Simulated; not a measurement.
# MoS2: what the settings do to the optical spectrum, part 2 of 2

Aim: to see which settings the spectrum of MoS2 depends on, and what each costs.

DFT, PBE, plane-wave PAW, default files, scalar-relativistic, independent-particle optical response without local fields.

So far. Step 5 (Spin-orbit coupling): The strongest peak stays at 4.50 eV, at 5.4 times the base run's time. Step 6 (Settings drawn wide): The strongest peak stays at 4.50 eV, at about the same cost.

## Step 7: Functional PBEsol

Another local or semilocal functional on the same cell shows how much of the result is the choice of functional.

This step: DFT, PBEsol, plane-wave PAW, default files, scalar-relativistic, independent-particle optical response without local fields.

input.yaml

```yaml
crystal:
  lattice:
    - [3.1846569968, 0.0, 0.0]
    - [1.5923284984, 2.7579938616, 0.0]
    - [0.0, 0.0, 18.18]
  atoms:
    - { symbol: Mo, position: [0.3333333333, 0.3333333333, 0.5] }
    - { symbol: S, position: [0.0, 0.0, 0.4125276644] }
    - { symbol: S, position: [0.6666666667, 0.6666666667, 0.5874723356] }
kpoints:
  mp_grid: { grid: [13, 13, 1] }
scf:
  occupations: { method: fermi_dirac, width: 0.1 }
hamiltonian:
  xc: pbesol
  pseudopotentials: { kind: paw }
output:
  optics:
    e_range: [0, 12]
    de: 0.05
    sigma: 0.1
    drude_damping: 0.03
    nscf_kmesh: { grid: [24, 24, 1] }
    bands: { spectra_wanted_up_to: 12 }
```

On the command line:

```bash
dft run input.yaml --threads 4 --pin off --max-ram 8192MiB --backend cpu --events-out ev --progress --plain --runs-dir out
```

Numbers of over 12 decimals in the logs are rounded to 6 here.

The program printed:

```text
[...]
Crystal: 3 atoms, lattice volume = 159.680 Å³
Basis set: ecut = 420 eV, 3145 PW (Γ)
Bands: 17, of which v1, the nominal top of the filled ones, is band 13 counted from 1 (12 counted from 0)
[...]
k-points: 21 of 169
[...]
SCF 1 converged in 9 iterations: F = -6669.282624 eV  dr2 = 6.90e-13
[...]
SCF converged after 9 iterations
Free energy (F): -6669.282624 eV
[...]
Fermi energy:    0.239468 eV
[...]
(head of the table of spectra)
# intraband_term = drude
# n_periodic_directions = 2
[...]
# eps1_interband_at_0_completed(xx yy zz) = 54.373984 54.373984 3.792742
# k_sum = mesh_cells
# eps2_relative_error = 0.0007
# drude_weight_relative_error = 0.0019
# eps1_interband_at_0_relative_error = 0.0042
# f_sum_interband_n_eff(xx yy zz) = 19.186966 19.186966 19.815173
# f_sum_interband_n_eff_momentum_only(xx yy zz) = 20.752468 20.752468 21.393157
# fermi_ev = 0.250560
# fermi_mp_grid = 24 24 1
# fermi_mp_shift = 0 0 0
# occupation_method = fermi_dirac
# smearing_width_ev = 1e-1
# drude_damping_ev = 3e-2
[...]
# drude_plasma_energy_ev(xx yy zz) = 2.213631 2.213631 0.000000
# f_sum_intraband_n_eff(xx yy zz) = 0.567474 0.567474 0.000000
# f_sum_n_eff(xx yy zz) = 19.754440 19.754440 19.815173 of n_electrons = 26.000000
```

Run time: 30 s. Hardware: 4 threads of Intel Xeon Platinum 8175M at 2.50GHz (Skylake/Cascade Lake), shared host; peak memory 1.3 GiB.

Numbers from this step:

```
strongest absorbance peak : 4.475 eV
peak absorbance           : 21.09 %
spectra valid up to       : 18.24 eV
electrons in the f-sum    : 19.75
```

The absorbance of the free sheet has structure finer than the step of the table below, so its rows give means over 0.5 eV, whole bins alone (the curve runs from 0.3 to 12 eV). Peaks (eV: height): base run 1.25: 15.0, 4.50: 21.2, 5.55: 18.7, 7.55: 13.4, 9.40: 15.1, 10.80: 16.4, 11.20: 16.4; functional PBEsol 1.25: 14.9, 3.90: 10.3, 4.50: 21.0, 5.55: 18.4, 7.50: 14.0, 9.45: 15.1, 11.20: 16.5.

The runs together. Table of absorbance of the free sheet by photon energy; means over each step:

| photon energy (eV) | base run (%) | functional PBEsol (%) |
| --- | --- | --- |
| 1.0 | 9.57 | 9.31 |
| 1.5 | 9.15 | 9.63 |
| 2.0 | 6.33 | 6.62 |
| 2.5 | 6.28 | 6.43 |
| 3.0 | 5.73 | 5.78 |
| 3.5 | 6.65 | 6.75 |
| 4.0 | 8.68 | 8.97 |
| 4.5 | 17.9 | 18.2 |
| 5.0 | 13.7 | 13.7 |
| 5.5 | 16.6 | 16.4 |
| 6.0 | 12.4 | 12.4 |
| 6.5 | 7.46 | 7.76 |
| 7.0 | 7.39 | 7.84 |
| 7.5 | 10.2 | 10.7 |
| 8.0 | 7.77 | 7.62 |
| 8.5 | 5.87 | 6.18 |
| 9.0 | 10.0 | 10.6 |
| 9.5 | 12.6 | 12.8 |
| 10.0 | 11.6 | 11.9 |
| 10.5 | 13.7 | 14.0 |
| 11.0 | 15.5 | 15.4 |
| 11.5 | 13.8 | 13.2 |

The strongest peak goes from 4.50 to 4.48 eV, at about the same cost.

## Step 8: Open boundary along the normal

A sheet's results per area should not hang on the cell's height; this step tests that.

This step: DFT, PBE, plane-wave PAW, default files, scalar-relativistic, independent-particle optical response without local fields.

Changes to input.yaml since step 7:

```diff
@@ -9,2 +9,3 @@
     - { symbol: S, position: [0.6666666667, 0.6666666667, 0.5874723356] }
+  periodic: [true, true, false]
 kpoints:
@@ -14,3 +15,3 @@
 hamiltonian:
-  xc: pbesol
+  xc: pbe
   pseudopotentials: { kind: paw }
```

The program printed:

```text
[...]
Crystal: 3 atoms, lattice volume = 264.912 Å³
Basis set: ecut = 420 eV, 5249 PW (Γ)
Bands: 17, of which v1, the nominal top of the filled ones, is band 13 counted from 1 (12 counted from 0)
[...]
k-points: 21 of 169
[...]
SCF 1 converged in 9 iterations: F = -6762.001243 eV  dr2 = 2.17e-12
[...]
SCF converged after 9 iterations
Free energy (F): -6762.001243 eV
[...]
Fermi energy:    -5.162761 eV
[...]
(head of the table of spectra)
# intraband_term = drude
# n_periodic_directions = 2
[...]
# eps1_interband_at_0_completed(xx yy zz) = 32.320586 32.320586 2.679323
# k_sum = mesh_cells
# eps2_relative_error = 0.0007
# drude_weight_relative_error = 0.0019
# eps1_interband_at_0_relative_error = 0.0037
# f_sum_interband_n_eff(xx yy zz) = 19.225614 19.225614 19.855649
# f_sum_interband_n_eff_momentum_only(xx yy zz) = 20.779680 20.779680 21.420935
# fermi_ev = -5.152058
# fermi_mp_grid = 24 24 1
# fermi_mp_shift = 0 0 0
# occupation_method = fermi_dirac
# smearing_width_ev = 1e-1
# drude_damping_ev = 3e-2
[...]
# drude_plasma_energy_ev(xx yy zz) = 1.720537 1.720537 0.000000
# f_sum_intraband_n_eff(xx yy zz) = 0.568741 0.568741 0.000000
# f_sum_n_eff(xx yy zz) = 19.794355 19.794355 19.855649 of n_electrons = 26.000000
```

Wall time 52 s (4 threads); peak memory 1.8 GiB.

Numbers from this step:

| Item | Value |
| --- | --- |
| strongest absorbance peak | 4.495 eV |
| peak absorbance | 21.19 % |
| bands summed | 59 |
| spectra valid up to | 18.91 eV |
| electrons in the f-sum | 19.79 |

The absorbance of the free sheet has structure finer than the step of the table below, so its rows give means over 0.5 eV, whole bins alone (the curve runs from 0.3 to 12 eV). Peaks (eV: height): base run 1.25: 15.0, 4.50: 21.2, 5.55: 18.7, 7.55: 13.4, 9.40: 15.1, 10.80: 16.4, 11.20: 16.4; open boundary along the normal 1.25: 15.0, 4.50: 21.2, 5.55: 18.7, 7.55: 11.9, 9.40: 15.7, 10.10: 13.6, 10.80: 16.6.

The runs together. Absorbance of the free sheet against photon energy; means over each step:

| photon energy (eV) | base run (%) | open boundary along the normal (%) |
| --- | --- | --- |
| 1.0 | 9.57 | 9.57 |
| 1.5 | 9.15 | 9.15 |
| 2.0 | 6.33 | 6.33 |
| 2.5 | 6.28 | 6.28 |
| 3.0 | 5.73 | 5.73 |
| 3.5 | 6.65 | 6.65 |
| 4.0 | 8.68 | 8.68 |
| 4.5 | 17.9 | 17.9 |
| 5.0 | 13.7 | 13.8 |
| 5.5 | 16.6 | 16.6 |
| 6.0 | 12.4 | 12.3 |
| 6.5 | 7.46 | 7.47 |
| 7.0 | 7.39 | 7.70 |
| 7.5 | 10.2 | 9.53 |
| 8.0 | 7.77 | 8.34 |
| 8.5 | 5.87 | 5.96 |
| 9.0 | 10.0 | 9.70 |
| 9.5 | 12.6 | 12.8 |
| 10.0 | 11.6 | 11.9 |
| 10.5 | 13.7 | 13.3 |
| 11.0 | 15.5 | 15.7 |
| 11.5 | 13.8 | 13.5 |

The strongest peak hardly moves (4.496 to 4.495 eV), at 1.7 times the base run's time.

## Step 9: Outcome

| Property | Result |
| --- | --- |
| strongest absorbance peak | 4.50 eV |
| peak absorbance | 21.2 % |

What this shows: In the base run the highest peak of the absorbance, the carriers’ rise at the lowest energies apart, is 21.2 % of normally incident light, at 4.50 eV (E ∥ x, up to 12 eV). The carriers' damping of 0.03 eV is typed, not computed; it shapes the response at the lowest energies. The run has no spin polarisation; magnetic order or correlation, untested here, could change the spectrum. In the base run the cell is 18.2 Å high, and the in-plane polarisability is (ε − 1) times that height over 4π; a run in another cell uses its own height. The Fermi-Dirac width of 0.1 eV acts as an electron temperature of 1200 K in the carriers' term.

[Logs are printed without paths, hosts, clocks, repeated set-up lines and the standing remarks that a program may print on its own settings, such as how far it seeks lower states.]

[Hosts, paths, dates, database ids (printed as entryN), source tags and the programs' standing remarks are cut or masked in the printed files.]
